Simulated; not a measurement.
## CeO2 (Fm-3m): heat capacity C_V against temperature, fitted and tested on a withheld row

System: CeO2 (Fm-3m), 1 Ce and 2 O in the cell. Cell as run: a = 3.869, b = 3.869, c = 3.869 Å, angles 60.0, 60.0, 60.0°, 3 atoms. From the study “CeO2 (Fm-3m): phonons and vibrational spectra”.

Method: DFT PBE+U, scalar-relativistic, plane waves, PAW. Settings shared by all rows: cutoff 420 eV, 8×8×8 k-mesh, 4×4×4 q-mesh, fixed occupations, U eff Ce: 5.0 eV, Hubbard terms Ce f U_eff 5 eV. The program's warnings: phonon interpolation lacks quadrupole term. Without the field, the optical modes at Γ span 259 to 431 cm⁻¹. With the macroscopic field of the longitudinal modes the top of the zone-centre spectrum lies at 532 cm⁻¹, against 431 cm⁻¹ without it. Spin-orbit coupling is left out, which can matter for the heavy elements here. These are harmonic frequencies at zero temperature: anharmonic shifts, linewidths and thermal expansion are left out.

Harmonic thermodynamic functions per atom, from the density of states. Interpolated from a 4×4×4 q mesh.

Results; the value marked ? is withheld:

| temperature (K) | heat capacity C_V (J/mol-atom/K) |
| --- | --- |
| 0 | 0.00 |
| 50 | 3.19 |
| 100 | 9.28 |
| 200 | 17.27 |
| 300 | 20.79 |
| 400 | 22.42 |
| 500 | 23.26 |
| 600 | 23.75 |
| 700 | ? |
| 800 | 24.26 |
| 900 | 24.40 |
| 1000 | 24.50 |

**Question.** Fit the rows given and predict the heat capacity C_V at temperature = 700 K.

**Law.** At high temperature the harmonic heat capacity approaches 3R as C_V = 3R (1 − Θ²/20T² + b/T⁴), a parabola in 1/T², with Θ the second-moment Debye temperature. Only rows above 0.85 × 3R are used. In symbols, C_V = c0 + c1 w + c2 w², w = 10⁴/T², with heat capacity C_V in J/mol-atom/K.

**Fit.** Least squares on 6 rows gives c0 = 24.9454, c1 = -45.1432 and c2 = 75.7388.

| temperature (K) | w | computed | fit | computed − fit |
| --- | --- | --- | --- | --- |
| 400 | 0.0625 | 22.42 | 22.420 | 0.000 |
| 500 | 0.04 | 23.26 | 23.261 | -0.001 |
| 600 | 0.027778 | 23.75 | 23.750 | 0.000 |
| 800 | 0.015625 | 24.26 | 24.259 | 0.001 |
| 900 | 0.012346 | 24.40 | 24.400 | 0.000 |
| 1000 | 0.01 | 24.50 | 24.502 | -0.002 |

The intercept, 24.95, stands against 3R = 24.94 J/(mol K). From the linear term, Θ = √(−20 × 10⁴ c1 / c0) = 602 K.

**Prediction.** At temperature = 700 K, w = 0.020408, so the law predicts 24.056 J/mol-atom/K. The computed value is 24.05 J/mol-atom/K, within one unit of its last digit of the prediction. The row lies between fitted rows, so this is an interpolation. The miss is of the size of the rounding of the printed values.

Measured cost: 3.6 min on 4 threads of Arm Neoverse V1, shared host (DFPT phonons, PBE+U, CeO2, 3 atoms, k-mesh 8×8×8, cutoff 420 eV, q-mesh 4×4×4).

[Hosts, paths, dates, database ids (printed as entryN), source tags and the programs' standing remarks are cut or masked in the printed files.]
